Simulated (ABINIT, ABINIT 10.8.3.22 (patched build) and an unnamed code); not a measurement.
# Do two plane-wave codes agree on RbBH4 (F-43m)?

At matched settings, how closely do two programs agree for RbBH4 (F-43m)?

Method: PBEsol and many-body steps on it, plane waves, in ABINIT 10.8.3.22 (patched build) and the unnamed code.

Most raw output is cut from this account.

## (1) Starting point

Symmetry: F-43m, No. 216, cubic system. Conventional cell: a = 6.906 Å, b = 6.906 Å, c = 6.906 Å, α = 90.00°, β = 90.00°, γ = 90.00°. Nearest to Rb lie 12 H at 2.92 Å and 6 B at 3.45 Å. Nearest to B lie 4 H at 1.23 Å and 6 Rb at 3.45 Å. Nearest to H lie 1 B at 1.23 Å and 6 H at 2.00 to 2.88 Å and 3 Rb at 2.92 Å. Farther neighbours are not listed.

Coordinates:

```cif
data_structure
_symmetry_space_group_name_H-M 'P 1'
_symmetry_Int_Tables_number 1
_cell_length_a 4.8836
_cell_length_b 4.8836
_cell_length_c 4.8836
_cell_angle_alpha 60.000
_cell_angle_beta 60.000
_cell_angle_gamma 60.000
_cell_volume 82.36
loop_
_atom_site_label
_atom_site_type_symbol
_atom_site_fract_x
_atom_site_fract_y
_atom_site_fract_z
_atom_site_occupancy
Rb1 Rb 0.00000 0.00000 0.00000 1
B2 B 0.50000 0.50000 0.50000 1
H3 H 0.60242 0.60242 0.60242 1
H4 H 0.19275 0.60242 0.60242 1
H5 H 0.60242 0.60242 0.19275 1
H6 H 0.60242 0.19275 0.60242 1
```

The cell and positions are those that the Materials Project relaxed with its own functionals (PBE, PBE+U or r2SCAN), kept fixed.

## (2) Empty states on the mesh, 2×2×2 mesh, 155 bands

This step: ABINIT 10.8.3.22 (patched build); DFT, PBEsol, plane waves, norm-conserving pseudopotentials.

The sums over transitions need many empty states on a uniform mesh; this step solves for them.

run.abi

```
acell 3*1.0 Angstrom
rprim 
  -0.000000000000 3.453240220000 3.453240220000
  3.453240220000 -0.000000000000 3.453240220000
  3.453240220000 3.453240220000 -0.000000000000
ntypat 3
znucl 37 5 1
natom 6
typat 1 2 3 3 3 3
xred 
  0.000000000000 0.000000000000 0.000000000000
  0.500000000000 0.500000000000 0.500000000000
  0.602415200000 0.602415200000 0.602415200000
  0.192754400000 0.602415200000 0.602415200000
  0.602415200000 0.602415200000 0.192754400000
  0.602415200000 0.192754400000 0.602415200000
pp_dirpath "pseudos"
pseudos "Rb.upf, B.upf, H.upf"
ecut 34
ngkpt 2 2 2
nshiftk 1
shiftk 0 0 0
kptopt 1
chksymbreak 0
iscf -2
irdden 1
istwfk *1
nband 155
nbdbuf 14
tolwfr 1e-09
nstep 60
prtvol 0
indata_prefix "in"
outdata_prefix "out"
tmpdata_prefix "tmp"
```

On the command line:

```console
> abinit run.abi > log
```

Numbers from this step:

- gap: 5.909 eV
- k of the valence top: 0, 0, 0
- k of the conduction bottom: 0.5, 0.5, 0
- least direct gap: 6.018 eV
- k points computed: 3
- lowest point of the top converged band, above the valence top: 74.3886 eV

On this mesh the gap is 5.909 eV.

The density comes from a self-consistent run that is not shown.

## (3) Screening, 2×2×2 mesh, 62 bands, screening to 114.3 eV

The RPA dielectric matrix is built and inverted for each q.

This step: RPA screening on PBEsol, plane waves, norm-conserving pseudopotentials.

Changes to run.abi since step 2:

```diff
@@ -24,10 +24,11 @@
 chksymbreak 0
-iscf -2
-irdden 1
 istwfk *1
-nband 155
-nbdbuf 14
-tolwfr 1e-09
-nstep 60
-prtvol 0
+occopt 1
+irdwfk 1
+optdriver 3
+nband 62
+ecuteps 4.2
+inclvkb 2
+awtr 1
+symchi 1
 indata_prefix "in"
```

On the command line:

```console
> abinit run.abi > log
```

Numbers from this step:

| Quantity | Value |
| --- | --- |
| ε∞ with local fields, on this mesh, along the program's q direction | 2.330 |
| the same without local fields | 2.684 |
| plasma frequency | 16.37 eV |
| plane waves in the screening matrix | 259 |

Local fields lower ε∞ by 13 %. On a Γ-centred mesh this coarse the value itself is usually too large, while a short band sum pulls it down.

## (4) ABINIT, norm-conserving, Godby-Needs plasmon pole

The self-energy is evaluated for the states that the input lists, and the levels follow from it, in one-shot runs by the linearised quasiparticle equation.

This step: G0W0 on PBEsol, plane waves, norm-conserving pseudopotentials.

Changes to run.abi since step 3:

```diff
@@ -27,8 +27,17 @@
 irdwfk 1
-optdriver 3
+optdriver 4
 nband 62
+gwcalctyp 0
+ecutsigx 34
+symsigma 1
+nkptgw 2
+kptgw 
+  0.0000000000 0.0000000000 0.0000000000
+  0.5000000000 0.5000000000 0.0000000000
+bdgw 
+  6 12
+  7 10
 ecuteps 4.2
-inclvkb 2
-awtr 1
-symchi 1
+irdscr 1
+ppmodel 1
 indata_prefix "in"
```

On the command line:

```console
> abinit run.abi > log
```

Numbers from this step:

| Item | Value |
| --- | --- |
| G0W0 gap on the points computed | 8.617 eV |
| starting gap on the mesh | 5.909 eV |
| k of the valence top | 0, 0, 0 |
| k of the conduction bottom | 0.5, 0.5, 0 |
| Z at the valence top | 0.821 |
| Z at the conduction bottom | 0.875 |
| least direct G0W0 gap on the computed points | 8.728 eV |

The gap on the mesh goes from 5.91 eV to 8.62 eV, a correction of +2.71 eV.

## (5) Screening, 2×2×2 mesh, 62 bands, screening to 114.3 eV

This step: RPA screening on PBEsol, plane waves, norm-conserving pseudopotentials.

Changes to run.abi since step 4:

```diff
@@ -27,17 +27,14 @@
 irdwfk 1
-optdriver 4
+optdriver 3
 nband 62
-gwcalctyp 0
-ecutsigx 34
-symsigma 1
-nkptgw 2
-kptgw 
-  0.0000000000 0.0000000000 0.0000000000
-  0.5000000000 0.5000000000 0.0000000000
-bdgw 
-  6 12
-  7 10
 ecuteps 4.2
-irdscr 1
-ppmodel 1
+inclvkb 2
+awtr 1
+symchi 1
+gwcalctyp 2
+nfreqre 16
+freqremax 40 eV
+nfreqim 8
+spmeth 1
+nomegasf 120
 indata_prefix "in"
```

On the command line:

```console
> abinit run.abi > log
```

This step gave:

```yaml
eps_infinity_with_local_fields_on_this_mesh_along_the_program_s_q_direction: 2.331
the_same_without_local_fields: 2.686
plasma_frequency: 16.37 eV
plane_waves_in_the_screening_matrix: 259
```

## (6) ABINIT, norm-conserving, contour deformation

This step: G0W0 on PBEsol, plane waves, norm-conserving pseudopotentials.

Changes to run.abi since step 5:

```diff
@@ -27,14 +27,16 @@
 irdwfk 1
-optdriver 3
+optdriver 4
 nband 62
+gwcalctyp 2
+ecutsigx 34
+symsigma 1
+nkptgw 2
+kptgw 
+  0.0000000000 0.0000000000 0.0000000000
+  0.5000000000 0.5000000000 0.0000000000
+bdgw 
+  6 12
+  7 10
 ecuteps 4.2
-inclvkb 2
-awtr 1
-symchi 1
-gwcalctyp 2
-nfreqre 16
-freqremax 40 eV
-nfreqim 8
-spmeth 1
-nomegasf 120
+irdscr 1
 indata_prefix "in"
```

On the command line:

```console
> abinit run.abi > log
```

This step gave:

```yaml
g0w0_gap_on_the_points_computed: 8.606 eV
starting_gap_on_the_mesh: 5.909 eV
k_of_the_valence_top: 0, 0, 0
k_of_the_conduction_bottom: 0.5, 0.5, 0
z_at_the_valence_top: 0.81
z_at_the_conduction_bottom: 0.874
least_direct_g0w0_gap_on_the_computed_points: 8.716 eV
```

Against G0W0 in ABINIT (2×2×2 mesh, 62 bands, screening to 114.3 eV, Godby-Needs plasmon pole), the gap moves by −0.011 eV.

## (7) the unnamed code, norm-conserving, Godby-Needs plasmon pole

This step: unnamed code; G0W0 on PBEsol, plane waves, norm-conserving pseudopotentials.

G0W0 replaces the xc potential by the self-energy, built once from these orbitals. Only a window of levels is corrected, while the sums run over the empty bands that the input names.

input.yaml

```yaml
crystal:
  lattice:
    - [0.0, 3.45324022, 3.45324022]
    - [3.45324022, 0.0, 3.45324022]
    - [3.45324022, 3.45324022, 0.0]
  atoms:
    - { symbol: Rb, position: [0.0, 0.0, 0.0] }
    - { symbol: B, position: [0.5, 0.5, 0.5] }
    - { symbol: H, position: [0.6024152, 0.6024152, 0.6024152] }
    - { symbol: H, position: [0.1927544, 0.6024152, 0.6024152] }
    - { symbol: H, position: [0.6024152, 0.6024152, 0.1927544] }
    - { symbol: H, position: [0.6024152, 0.1927544, 0.6024152] }
kpoints:
  mp_grid: { grid: [2, 2, 2] }
hamiltonian:
  xc: pbesol
  pseudopotentials: { kind: nc, accuracy: standard }
scf:
  occupations: { method: fixed }
gw:
  n_empty_bands: 54
  ecut_chi: 114.29
  qp_bands: [v2, c2]
  qp_kpoints: [[0.0, 0.0, 0.0], [0.5, 0.5, 0.0]]
  screening: { model: godby_needs }
  pair_densities: pseudo
  plasmon_pole_fit_frequency: 16.3667
basis:
  ecutwfc: 925.19
```

On the command line:

```console
> dft run input.yaml --threads 1 --pin off --max-ram 1382MiB --backend cpu --events-out ev --progress --plain --runs-dir out
```

It took 4.2 s on 1 thread; peak memory 0.3 GiB.

This step gave:

```
G0W0 gap on the points computed : 8.789 eV
starting gap on the mesh        : 5.894 eV
Z at the valence top            : 0.8090
Z at the conduction bottom      : 0.8652
k of the valence top            : 0, 0, 0
k of the conduction bottom      : 0, -0.5, -0.5
gap by the linearised equation  : 8.824 eV
```

Against G0W0 in ABINIT (2×2×2 mesh, 62 bands, screening to 114.3 eV, Godby-Needs plasmon pole), the gap moves by +0.172 eV.

## (8) the unnamed code, PAW, contour deformation

This step: G0W0 on PBEsol, plane waves, PAW.

Changes to input.yaml since step 7:

```diff
@@ -16,3 +16,2 @@
   xc: pbesol
-  pseudopotentials: { kind: nc, accuracy: standard }
 scf:
@@ -24,6 +23,2 @@
   qp_kpoints: [[0.0, 0.0, 0.0], [0.5, 0.5, 0.0]]
-  screening: { model: godby_needs }
-  pair_densities: pseudo
-  plasmon_pole_fit_frequency: 16.3667
-basis:
-  ecutwfc: 925.19
+  screening: { model: contour_deformation }
```

It took 2.4 s on 1 thread; peak memory 0.28 GiB.

This step gave:

```yaml
g0w0_gap_on_the_points_computed: 8.725 eV
starting_gap_on_the_mesh: 5.891 eV
z_at_the_valence_top: 0.7994
z_at_the_conduction_bottom: 0.8585
k_of_the_valence_top: 0, 0, 0
k_of_the_conduction_bottom: 0, -0.5, -0.5
gap_by_the_linearised_equation: 8.775 eV
```

Against G0W0 in ABINIT (2×2×2 mesh, 62 bands, screening to 114.3 eV, contour deformation), the gap moves by +0.119 eV.

## (9) the unnamed code, norm-conserving, contour deformation

This step: G0W0 on PBEsol, plane waves, norm-conserving pseudopotentials.

Changes to input.yaml since step 8:

```diff
@@ -16,2 +16,3 @@
   xc: pbesol
+  pseudopotentials: { kind: nc, accuracy: standard }
 scf:
@@ -24 +25,4 @@
   screening: { model: contour_deformation }
+  pair_densities: pseudo
+basis:
+  ecutwfc: 925.19
```

It took 4 s on 1 thread; peak memory 0.3 GiB.

Numbers from this step:

```
G0W0 gap on the points computed : 8.755 eV
starting gap on the mesh        : 5.894 eV
k of the valence top            : 0, 0, 0
k of the conduction bottom      : 0, -0.5, -0.5
gap by the linearised equation  : 8.806 eV
```

Against G0W0 in ABINIT (2×2×2 mesh, 62 bands, screening to 114.3 eV, contour deformation), the gap moves by +0.149 eV.

## (10) Side by side

Times are wall times on the hardware named with each run, good to a factor of about two.

```
                                              run   mesh  bands  screening cutoff (eV)  DFT gap (eV)  gap on the mesh (eV)  direct (eV)  ε∞ used   time
ABINIT, norm-conserving, Godby-Needs plasmon pole  2×2×2     62                  114.3         5.909                 8.617        8.728     2.33      -
     ABINIT, norm-conserving, contour deformation  2×2×2     62                  114.3         5.909                 8.606        8.716     2.33      -
unnamed code, norm-conserving, Godby-Needs plasmon pole  2×2×2     62                 114.29         5.894                 8.789            -     2.34  4.2 s
                unnamed, PAW, contour deformation  2×2×2     62                 114.29         5.891                 8.725            -     2.34  2.4 s
    unnamed, norm-conserving, contour deformation  2×2×2     62                 114.29         5.894                 8.755            -     2.34    4 s
```

## (11) Summary of results

```json
{"ABINIT, norm-conserving, Godby-Needs plasmon pole": "8.617 eV", "ABINIT, norm-conserving, contour deformation": "8.606 eV", "unnamed code, norm-conserving, Godby-Needs plasmon pole": "8.789 eV", "unnamed code, PAW, contour deformation": "8.725 eV", "unnamed code, norm-conserving, contour deformation": "8.755 eV", "known limits": "not at the basis limit; no spin-orbit coupling; coarse k mesh"}
```

**Reading.** The unnamed code, norm-conserving, Godby-Needs plasmon pole lies +0.172 eV from ABINIT, norm-conserving, Godby-Needs plasmon pole; the starts differ by −0.015 eV and the shifts by +0.186 eV. The unnamed code solves the quasiparticle equation for its root while ABINIT linearises it; linearised, the unnamed code gives 8.824 eV, +0.207 eV from ABINIT. The unnamed code, PAW, contour deformation lies +0.119 eV from ABINIT, norm-conserving, contour deformation; the starts differ by −0.018 eV and the shifts by +0.137 eV. The unnamed code solves the quasiparticle equation for its root while ABINIT linearises it; linearised, the unnamed code gives 8.775 eV, +0.169 eV from ABINIT. The unnamed code, norm-conserving, contour deformation lies +0.149 eV from ABINIT, norm-conserving, contour deformation; the starts differ by −0.015 eV and the shifts by +0.163 eV. The unnamed code solves the quasiparticle equation for its root while ABINIT linearises it; linearised, the unnamed code gives 8.806 eV, +0.200 eV from ABINIT. Rows with PAW differ in potentials and in the treatment of core-valence exchange; only pairs with norm-conserving files and the same frequency model test the programs themselves. The unnamed code builds its density on the GW mesh itself and its time holds the whole chain; ABINIT read a density from a denser mesh. Bands and cutoff are finite, so the gap is not at the basis limit. The miss can reach some tenths of an eV and take either sign; the mesh is an error of its own. In the G0W0 runs levels were corrected at 2 k points alone, so a gap called «on the mesh» is the least over those, and an edge elsewhere would be missed. The 2×2×2 mesh is coarse for this cell (its supercell is 10 Å along the shortest edge). The RPA ε∞ on it, from the PBEsol start, is 2.34; such meshes misread the long-range screening, most where the gap is narrow. The many-body steps are scalar-relativistic: spin-orbit coupling is not in them.

[Paths, hosts, dates, memory and timing lines, banners, echoed tables and standing remarks are left out of the program output.]

[Logs are printed without paths, hosts, clocks, repeated set-up lines and the standing remarks that a program may print on its own settings, such as how far it seeks lower states.]

[Runs of the session that timed out or met a known fault of the program may be left out.]

[Hosts, paths, dates, database ids (printed as entryN), source tags and the programs' standing remarks are cut or masked in the printed files.]

[G0W0 gaps are taken among the corrected bands and points alone; a level outside them can change the order at an edge.]

[Where the unnamed code stands beside ABINIT at settings called matched, ABINIT's density can come from a denser mesh and the files from another edition; pairs whose starting gaps differed by over 0.03 eV were left out, so agreement reads better than it is.]
